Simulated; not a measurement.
# Direct or indirect: SnSeS sheet (P3m1)

```
CELL_PARAMETERS angstrom
3.78460 0.00000 0.00000
-1.89230 3.27756 0.00000
0.00000 0.00000 29.35390
ATOMIC_POSITIONS crystal
Sn 0.00000 0.00000 0.31909
Se 0.66667 0.33333 0.37411
S 0.33333 0.66667 0.26942
```

Method: PBE, independent particles, without spin-orbit coupling, line width 0.05 eV (Gaussian). The band structure gives a fundamental gap of 0.97 eV. The spectrum of vertical transitions near the edge:

```tsv
E (eV)	absorbance (%), E ∥ xy
0.48	0.00
0.60	0.00
0.72	0.00
0.84	0.00
0.96	0.00
1.08	0.00
1.20	0.00
1.32	0.09
1.44	0.66
1.56	0.76
1.68	1.45
1.80	1.95
1.92	2.03
2.04	2.05
2.16	2.06
2.28	2.16
2.40	2.10
2.52	2.78
2.64	5.18
```

Question: Is the gap direct or indirect, and about where do vertical transitions set in?

Answer: Indirect, by the band path, whose least direct gap is 1.37 eV. The curves fit this: they stay near zero above 0.97 eV and rise only from about 1.4 eV, though a forbidden direct transition would look alike. Lines are broadened by 0.05 eV, which spreads the edge, and phonons, which would give weak absorption from the fundamental gap up, are left out.

Note: cells built here by substitution need not match a known phase.

Wall times of the underlying runs (PBE, SnSeS, 3 atoms, cutoff 420 eV), all on 4 threads of AMD EPYC 9R45 (Zen 5), shared host:

| run | k-mesh | dense mesh | wall time |
| --- | --- | --- | --- |
| cell relaxation | 9×9×1 | – | 6.7 s |
| SCF and bands | 8×8×1 | – | 2.5 s |
| SCF and optical response | 8×8×1 | 15×15×1 | 29 s |

[Logs are printed without paths, hosts, clocks, repeated set-up lines and the standing remarks that a program may print on its own settings, such as how far it seeks lower states.]
